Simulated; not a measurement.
## Hf5Ge3 (P6_3/mcm) as a reference phase

Aim: the relaxed structure and energy per atom of Hf5Ge3 (P6_3/mcm), a reference for formation energies.

Calculated with an electronic-structure code; plane-wave PAW DFT, PBEsol; relaxation of a reference phase for chemical potentials; PAW set soft_1.

## (1) Starting point

Symmetry: P6_3/mcm, No. 193, hexagonal system. Conventional cell: a = 7.942 Å, b = 7.942 Å, c = 5.526 Å, α = 90.00°, β = 90.00°, γ = 120.00°. Nearest to Hf lie 2 Hf at 2.76 Å and 6 Ge at 2.82 Å. Hf has 5 Ge at 2.72 to 2.97 Å nearest. Ge has 9 Hf at 2.72 to 2.97 Å nearest. Farther neighbours are not listed.

## (2) Reference phase

Lattice and positions are set free, within the symmetry that the program keeps.

File pbesol/input.yaml:

```yaml
crystal:
  lattice:
    - [7.941686, 0.0, 0.0]
    - [-3.970843, 6.8777019, 0.0]
    - [0.0, 0.0, 5.526277]
  atoms:
    - { symbol: Hf, position: [0.33333333, 0.66666667, 0.0] }
    - { symbol: Hf, position: [0.66666667, 0.33333333, 0.5] }
    - { symbol: Hf, position: [0.66666667, 0.33333333, 0.0] }
    - { symbol: Hf, position: [0.33333333, 0.66666667, 0.5] }
    - { symbol: Hf, position: [0.25307803, 0.0, 0.25] }
    - { symbol: Hf, position: [0.25307803, 0.25307803, 0.75] }
    - { symbol: Hf, position: [0.0, 0.74692197, 0.75] }
    - { symbol: Hf, position: [0.0, 0.25307803, 0.25] }
    - { symbol: Hf, position: [0.74692197, 0.74692197, 0.25] }
    - { symbol: Hf, position: [0.74692197, 0.0, 0.75] }
    - { symbol: Ge, position: [0.61077276, 0.0, 0.25] }
    - { symbol: Ge, position: [0.61077276, 0.61077276, 0.75] }
    - { symbol: Ge, position: [0.0, 0.38922724, 0.75] }
    - { symbol: Ge, position: [0.0, 0.61077276, 0.25] }
    - { symbol: Ge, position: [0.38922724, 0.38922724, 0.25] }
    - { symbol: Ge, position: [0.38922724, 0.0, 0.75] }
basis:
  ecutwfc: 420
  xc_grid: 2
hamiltonian:
  xc: pbesol
  pseudopotentials: { kind: paw, paw: { folder: soft_1 }, xc_functional: pbe }
kpoints:
  mp_grid: { grid: [6, 6, 7] }
scf:
  occupations: { method: fermi_dirac, width: 0.05 }
  max_iter: 150
output:
  forces: true
  stress: true
relax:
  f_tol: 0.01
  max_steps: 60
  cell: {}
checkpoint:
  write: "../pbesol.run"
  compress: false
  write_wavefunctions: false
  write_every: 100000
```

On the command line:

```sh
$ dft run input.yaml --threads 4 --pin off --max-ram 6594MiB --backend cpu --events-out ev --progress --plain --runs-dir out
```

Numbers of over 12 decimals in the logs are rounded to 6 here.

What it wrote:

```text
[... repeated set-up lines and file paths are left out, and long positions are rounded to six places ...]
Engine: dft, aarch64-unknown-linux-gnu
Pseudopotentials: kind: paw
Pseudopotential: Hf, paw, valence charge 26, recommended cutoff 420 eV (normal), soft_1/Hf.paw
Pseudopotential: Ge, paw, valence charge 14, recommended cutoff 420 eV (normal), soft_1/Ge.paw
Functional definition: PBEsol
  exchange = pbesol_x
  correlation = pbesol_c
Crystal: 16 atoms, lattice volume = 301.848 Å³
Basis set: ecut = 420 eV, 5893 PW (Γ), exchange–correlation on 108×108×80 points (8 copies of the dense FFT grid, shifted against one another)
Bands: 207, of which v1, the nominal top of the filled ones, is band 172 counted from 1 (171 counted from 0)
Symmetry: 24 space group operations
Space group: P63/mcm (ITA 193), of the structure as read, at distance tolerance 6.7e-5 Å
k-points: 28 of 252
Non-local potential: Hf, projectors of the file, l = 0: 3, l = 1: 2, l = 2: 2, l = 3: 3
Non-local potential: Ge, projectors of the file, l = 0: 2, l = 1: 2, l = 2: 3, l = 3: 1
PAW form: soft (Blöchl's): semilocal exchange-correlation on the pseudo side does not see the compensation charge
PAW frozen core: Hf, regenerated for the run's functional, and the local potential with it (the file was generated under x = pbe(κ = 0.804, μ = 0.219515), c = pbe(β = 0.066725))
PAW frozen core: Ge, regenerated for the run's functional, and the local potential with it (the file was generated under x = pbe(κ = 0.804, μ = 0.219515), c = pbe(β = 0.066725))
PAW one-centre angular grid: Hf, 590 points (default); XC on 64 Gauss nodes
PAW one-centre angular grid: Ge, 590 points (default); XC on 64 Gauss nodes
Initial density: superposition of atomic densities (chi_scale 0.1, normalization cell, long waves kept (reshape's long-wave potential 0.06 eV rms))
Initial wavefunctions: pseudopotential atomic-orbital guess
Functional: x = pbesol(κ = 0.804, μ = 0.123457), c = pbesol(β = 0.046)
SCF iter   1: F=—  HF=-181525.999279 eV  |F-HF|=—  |Δ(HF+E_count)|=         —  Δρ=5.60e-2  dr2=1.59e1  ethr=3.10e-3  ⟨swp⟩=5.5  Hψ=17994  notcnv=0  defer=161
preconditioner: auto → Kerker (q_TF=auto, 2.788 Å⁻¹)  [metal: Δε(μ)=0.030 eV  Ē_g=18.397 eV  σ=0.050 eV  W_gap=0.15  n_scr=124 (ndim 8)  ℏωp=38.5 eV  f_vac=0.000  D(μ)=6.23/eV (n_scr^D=32)]
SCF iter   2: F=—  HF=-181522.517251 eV  |F-HF|=—  |Δ(HF+E_count)|=    3.48e0  Δρ=3.05e-2  dr2=4.50e0  ethr=3.10e-3  ⟨swp⟩=2.0  Hψ=10741  notcnv=0  defer=626
SCF iter   3: F=—  HF=-181521.294593 eV  |F-HF|=—  |Δ(HF+E_count)|=    1.22e0  Δρ=1.36e-2  dr2=7.99e-1  ethr=1.31e-3  ⟨swp⟩=2.2  Hψ=9227  notcnv=0  defer=627
SCF iter   4: F=—  HF=-181520.993622 eV  |F-HF|=—  |Δ(HF+E_count)|=   3.01e-1  Δρ=4.57e-3  dr2=1.12e-1  ethr=2.32e-4  ⟨swp⟩=2.7  Hψ=10597  notcnv=0  defer=622
SCF iter   5: F=—  HF=-181520.995790 eV  |F-HF|=—  |Δ(HF+E_count)|=   2.17e-3  Δρ=2.06e-3  dr2=1.76e-2  ethr=3.26e-5  ⟨swp⟩=2.1  Hψ=9905  notcnv=0  defer=622
SCF iter   6: F=—  HF=-181520.979477 eV  |F-HF|=—  |Δ(HF+E_count)|=   1.63e-2  Δρ=8.56e-4  dr2=3.01e-3  ethr=5.12e-6  ⟨swp⟩=3.0  Hψ=10550  notcnv=0  defer=622
SCF iter   7: F=—  HF=-181520.979239 eV  |F-HF|=—  |Δ(HF+E_count)|=   2.38e-4  Δρ=4.14e-4  dr2=8.22e-4  ethr=8.75e-7  ⟨swp⟩=2.0  Hψ=9846  notcnv=0  defer=622
SCF iter   8: F=—  HF=-181520.979068 eV  |F-HF|=—  |Δ(HF+E_count)|=   1.72e-4  Δρ=2.24e-4  dr2=2.96e-4  ethr=2.39e-7  ⟨swp⟩=2.0  Hψ=9999  notcnv=0  defer=622
SCF iter   9: F=—  HF=-181520.979004 eV  |F-HF|=—  |Δ(HF+E_count)|=   6.36e-5  Δρ=7.81e-5  dr2=3.02e-5  ethr=8.61e-8  ⟨swp⟩=2.0  Hψ=8042  notcnv=0  defer=622
SCF iter  10: F=—  HF=-181520.979020 eV  |F-HF|=—  |Δ(HF+E_count)|=   1.57e-5  Δρ=2.83e-5  dr2=6.83e-6  ethr=8.77e-9  ⟨swp⟩=2.0  Hψ=9045  notcnv=0  defer=622
SCF iter  11: F=—  HF=-181520.979019 eV  |F-HF|=—  |Δ(HF+E_count)|=   6.73e-7  Δρ=1.17e-5  dr2=1.28e-6  ethr=1.98e-9  ⟨swp⟩=2.4  Hψ=8902  notcnv=0  defer=622
SCF iter  12: F=—  HF=-181520.979019 eV  |F-HF|=—  |Δ(HF+E_count)|=   2.61e-7  Δρ=5.02e-6  dr2=1.26e-7  ethr=3.72e-10  ⟨swp⟩=2.2  Hψ=9203  notcnv=0  defer=622
SCF iter  13: F=-181520.979018 eV  HF=-181520.979019 eV  |F-HF|=5.41e-8  |Δ(HF+E_count)|=   1.08e-7  Δρ=2.39e-6  dr2=5.28e-8  ethr=2.91e-11  ⟨swp⟩=6.2  Hψ=26239  notcnv=0
SCF 1 converged in 13 iterations: F = -181520.979018 eV  dr2 = 5.28e-8
  greatest PAW one-centre occupation: 0.998 electrons in one spin orbital (limit 2), on the Ge atom at site 15 (counted from 0), in its partial waves of l = 2
relax step   1: F+E_penalty+E_count = -181520.97901849 eV  Δ(F+E_penalty+E_count) = +0.000e0 eV  max|allowed force component| = 3.889e-2 eV/Å  Δτ_max = 0.0000 Å  P = -2.045 GPa  Ω = 301.848 Å³  (13 SCF iters, dr2 threshold 1.00e-7 eV, accepted)
[... the SCF cycles and remarks between the steps are left out from here to the last step ...]
relax step   2: F+E_penalty+E_count = -181520.79123341 eV  Δ(F+E_penalty+E_count) = +1.878e-1 eV  max|allowed force component| = 2.588e-1 eV/Å  Δτ_max = 0.0547 Å  P = +5.614 GPa  Ω = 286.015 Å³  energy of the carried Pulay correction = +5.038e-3 eV  (10 SCF iters, dr2 threshold 1.60e-6 eV, rejected (line search))
relax step   3: F+E_penalty+E_count = -181521.01236256 eV  Δ(F+E_penalty+E_count) = -3.334e-2 eV  max|allowed force component| = 6.860e-3 eV/Å  Δτ_max = 0.0108 Å  P = -0.143 GPa  Ω = 297.550 Å³  energy of the carried Pulay correction = +1.341e-3 eV  (13 SCF iters, accepted)
relax step   4: F+E_penalty+E_count = -181521.01263475 eV  Δ(F+E_penalty+E_count) = -2.722e-4 eV  max|allowed force component| = 1.031e-3 eV/Å  Δτ_max = 0.0014 Å  P = +0.000 GPa  Ω = 297.233 Å³  energy of the carried Pulay correction = +1.441e-3 eV  (7 SCF iters, dr2 threshold 5.78e-8 eV, accepted)
Initial wavefunctions: pseudopotential atomic-orbital guess (no wavefunctions were taken with the density)
iter 1 solved again at ethr=9.97e-9 eV; its pass at ethr=3.10e-3 eV (dr2=3.43e-5 eV) is discarded
SCF iter   1: F=—  HF=-181521.011205 eV  |F-HF|=—  |Δ(HF+E_count)|=         —  Δρ=1.56e-5  dr2=1.28e-7  ethr=9.97e-9  ⟨swp⟩=6.0  Hψ=44802  notcnv=0
SCF iter   2: F=—  HF=-181521.011189 eV  |F-HF|=—  |Δ(HF+E_count)|=   1.58e-5  Δρ=1.42e-5  dr2=3.37e-7  ethr=3.72e-11  ⟨swp⟩=5.1  Hψ=18738  notcnv=0
SCF iter   3: F=—  HF=-181521.011189 eV  |F-HF|=—  |Δ(HF+E_count)|=   8.96e-8  Δρ=7.29e-6  dr2=8.15e-8  ethr=3.72e-11  ⟨swp⟩=2.6  Hψ=10836  notcnv=0
SCF iter   4: F=—  HF=-181521.011189 eV  |F-HF|=—  |Δ(HF+E_count)|=   2.00e-8  Δρ=1.86e-6  dr2=9.87e-9  ethr=2.37e-11  ⟨swp⟩=2.0  Hψ=9455  notcnv=0
SCF iter   5: F=—  HF=-181521.011189 eV  |F-HF|=—  |Δ(HF+E_count)|=   5.15e-9  Δρ=5.65e-7  dr2=2.32e-9  ethr=2.87e-12  ⟨swp⟩=2.2  Hψ=10510  notcnv=0
SCF iter   6: F=—  HF=-181521.011189 eV  |F-HF|=—  |Δ(HF+E_count)|=  2.04e-10  Δρ=2.60e-7  dr2=6.74e-10  ethr=1.00e-12  ⟨swp⟩=2.1  Hψ=10612  notcnv=0
SCF iter   7: F=-181521.011189 eV  HF=-181521.011189 eV  |F-HF|=3.20e-10  |Δ(HF+E_count)|=  1.75e-10  Δρ=1.53e-7  dr2=1.58e-10  ethr=1.00e-12  ⟨swp⟩=8.4  Hψ=33314  notcnv=0
SCF 5 converged in 7 iterations: F = -181521.011189 eV  dr2 = 1.58e-10
relax step   5: F+E_penalty+E_count = -181521.01118935 eV  Δ(F+E_penalty+E_count) = +1.445e-3 eV  max|allowed force component| = 1.044e-3 eV/Å  Δτ_max = 0.0000 Å  P = -0.001 GPa  Ω = 297.233 Å³  stress off target by 2.79e-2 GPa  SCF on the basis re-selected at this cell (its energy is not comparable with the rows above)  (7 SCF iters)
basis re-selected at this cell: Δ(F+E_penalty+E_count) = +1.445e-3 eV, ΔP = -0.001 GPa vs the last step (what re-selecting the basis moved, of the pressure what is left beyond the Pulay correction that the steps carried, after the strain that the cell walked [...]
SCF converged after 7 iterations
Free energy (F): -181521.011189 eV
Harris-Foulkes:  -181521.011189 eV  (|F-HF|=3.20e-10)
Internal energy: -181520.940649 eV  (E = F + TS)
E sigma→0 (E₀):  -181520.975919 eV
Entropy (-TS):   -0.070540 eV (-4.409 meV/atom)
Fermi energy:    17.879184 eV
--- Per-component energies (eV) ---
  E_band       = -242.008068
  E_kinetic    = 4668.425987
  E_local      = -73608.998591  (includes V_loc(G=0)·N_el)
  E_nonlocal   = 1974.038931
  E_hartree    = 36021.257776
  E_xc         = -3084.044344
  E_vxc        = -2953.448422  (∫ρ·V_xc dr)
  E_paw        = -87595.564233  (= ΣΔE_a)
  E_vpaw       = -2364.542590  (= ΣTr[D̂ρ^β])
  E_aug_tail   = 0.001201  (compensation charges beyond the density's cutoff)
  E_ewald      = -59914.075565
  E_core_change = 18.018188  (= ΣΔE_core)
  E_smearing   = -0.070540  (= −TS)
  E_closure    = -0.000000  (closes the sum)
  Σ components = -181521.011189   (vs F -181521.011189, Δ=0.00e0)
--- Forces (eV/Å), atoms counted from 1 ---
  atom   1  Hf     0.00000000    -0.00000000    -0.00000000
  atom   2  Hf     0.00000000     0.00000000     0.00000000
  atom   3  Hf     0.00000000     0.00000000     0.00000000
  atom   4  Hf     0.00000000    -0.00000000     0.00000000
  atom   5  Hf     0.00104441    -0.00000000    -0.00000000
  atom   6  Hf     0.00052220     0.00090448     0.00000000
  atom   7  Hf     0.00052220    -0.00090448     0.00000000
  atom   8  Hf    -0.00052220     0.00090448     0.00000000
  atom   9  Hf    -0.00052220    -0.00090448     0.00000000
  atom  10  Hf    -0.00104441     0.00000000     0.00000000
  atom  11  Ge    -0.00056280     0.00000000     0.00000000
  atom  12  Ge    -0.00028140    -0.00048740    -0.00000000
  atom  13  Ge    -0.00028140     0.00048740    -0.00000000
  atom  14  Ge     0.00028140    -0.00048740     0.00000000
  atom  15  Ge     0.00028140     0.00048740     0.00000000
  atom  16  Ge     0.00056280     0.00000000    -0.00000000
  max |Σ_I F_I| component: 3.12e-17 eV/Å
--- Stress (GPa, compression-positive) ---
        0.013075       0.000000       0.000000
       -0.000000       0.013075       0.000000
        0.000000       0.000000      -0.027911
  P = ⅓ Tr σ = -0.0006 GPa (-0.006 kbar)
--- Relaxed structure (4 steps of the walk, 3 accepted, 1 SCFs on fresh bases) ---
  F+E_penalty+E_count = -181521.01118935 eV   max|allowed force component| = 1.044e-3 eV/Å   (the final SCF, on the basis selected at the relaxed cell)
  cell:  # Å, volume = 297.2328 Å³
    - [7.905802, 0, 1.5943993893744927e-18]
    - [-3.952901, 6.846626, -7.971996946872464e-19]
    - [1.109473810245748e-18, 0.0, 5.491287]
  atoms:
    - { symbol: Hf, position: [0.333333, 0.666667, 0] }
    - { symbol: Hf, position: [0.666667, 0.333333, 0.5] }
    - { symbol: Hf, position: [0.666667, 0.333333, 0.0] }
    - { symbol: Hf, position: [0.333333, 0.666667, 0.5] }
    - { symbol: Hf, position: [0.251540, 0, 0.25] }
    - { symbol: Hf, position: [0.251540, 0.251540, 0.750000] }
    - { symbol: Hf, position: [5.540589874458331e-17, 0.748460, 0.750000] }
    - { symbol: Hf, position: [-2.779065977785375e-17, 0.251540, 0.25] }
    - { symbol: Hf, position: [0.748460, 0.748460, 0.25] }
    - { symbol: Hf, position: [0.748460, 0, 0.750000] }
    - { symbol: Ge, position: [0.609842, 0, 0.25] }
    - { symbol: Ge, position: [0.609842, 0.609842, 0.750000] }
    - { symbol: Ge, position: [-2.7860828102303433e-17, 0.390158, 0.750000] }
    - { symbol: Ge, position: [-5.554623539348267e-17, 0.609842, 0.25] }
    - { symbol: Ge, position: [0.390158, 0.390158, 0.25] }
    - { symbol: Ge, position: [0.390158, 0, 0.750000] }
```

Wall time 2.9 min (4 threads of Arm Neoverse V2, shared host); peak memory 2.2 GiB.

Step by step:

```
step  energy less that of the first step (eV)  largest force component (eV/Å)  pressure (GPa)  volume (Å³)
   1                                   0.0000                          0.0389           -2.05       301.85
   2                                   0.1878                          0.2588            5.61       286.01
   3                                  -0.0333                          0.0069           -0.14       297.55
   4                                  -0.0336                          0.0010            0.00       297.23
  5*                                  -0.0322                          0.0010            0.00       297.23
```

Relaxation steps marked * repeat the geometry before them on a plane-wave basis chosen anew for their cell, so energy and pressure can jump there. Relaxation step 2 was tried and not accepted.

The run keeps the 24 symmetry operations that it works with, so distortions that break them were not tested.

```
conventional cell, symmetrised  before  after  change
                         a (Å)   7.942  7.906  -0.5 %
                         b (Å)   7.942  7.906  -0.5 %
                         c (Å)   5.526  5.491  -0.6 %
              volume (Å³/atom)   18.87  18.58  -1.5 %
```

The atoms that moved most (Å, as changes of fractional coordinates times the final cell):

| atom | dx | dy | dz | length |
| --- | --- | --- | --- | --- |
| Hf9 | 0.006 | 0.011 | 0.000 | 0.012 |
| Hf7 | -0.006 | 0.011 | 0.000 | 0.012 |
| Hf10 | 0.012 | 0.000 | 0.000 | 0.012 |
| Hf6 | -0.006 | -0.011 | 0.000 | 0.012 |
| Hf8 | 0.006 | -0.011 | 0.000 | 0.012 |
| Hf5 | -0.012 | 0.000 | 0.000 | 0.012 |
| Ge16 | 0.007 | 0.000 | 0.000 | 0.007 |
| Ge13 | -0.004 | 0.006 | 0.000 | 0.007 |

The relaxed structure:

```xyz
16
Lattice="7.9058 0.0000 0.0000 -3.9529 6.8466 0.0000 0.0000 0.0000 5.4913" Properties=species:S:1:pos:R:3 pbc="T T T"
Hf    0.0000    4.5644    0.0000
Hf    3.9529    2.2822    2.7456
Hf    3.9529    2.2822    0.0000
Hf    0.0000    4.5644    2.7456
Hf    1.9886    0.0000    1.3728
Hf    0.9943    1.7222    4.1185
Hf   -2.9586    5.1244    4.1185
Hf   -0.9943    1.7222    1.3728
Hf    2.9586    5.1244    1.3728
Hf    5.9172    0.0000    4.1185
Ge    4.8213    0.0000    1.3728
Ge    2.4106    4.1754    4.1185
Ge   -1.5423    2.6713    4.1185
Ge   -2.4106    4.1754    1.3728
Ge    1.5423    2.6713    1.3728
Ge    3.0845    0.0000    4.1185
```

Numbers from this step:

```
energy per atom on the program's zero : -11345.0610 eV
```

The relaxation ends with a largest force component of 0.0010 eV/Å and a pressure of 0.00 GPa.

## (3) Outcome

```json
{
 "formation energy from Hf (hcp) and Ge (diamond)": "-0.745 eV/atom",
 "volume per atom, start and end": "18.87 and 18.58 Å³",
 "cell vectors at the end, lengths": "7.906, 7.906, 5.491 Å"
}
```

What this shows: The cell shrank by 1.5 % in volume. First to last step the energy falls by 0.032 eV, across changes of basis; the largest move, 0.012 Å, is that of Hf9 and 5 other atoms alike. The energy per atom is on the program's own zero and has a meaning only in differences between runs alike.

[Logs are printed without paths, hosts, clocks, repeated set-up lines and the standing remarks that a program may print on its own settings, such as how far it seeks lower states.]

[Elemental Th, Pa, Ac and Ra were run at their measured lattice, without relaxation.]

[Hosts, paths, dates, database ids (printed as entryN), source tags and the programs' standing remarks are cut or masked in the printed files.]
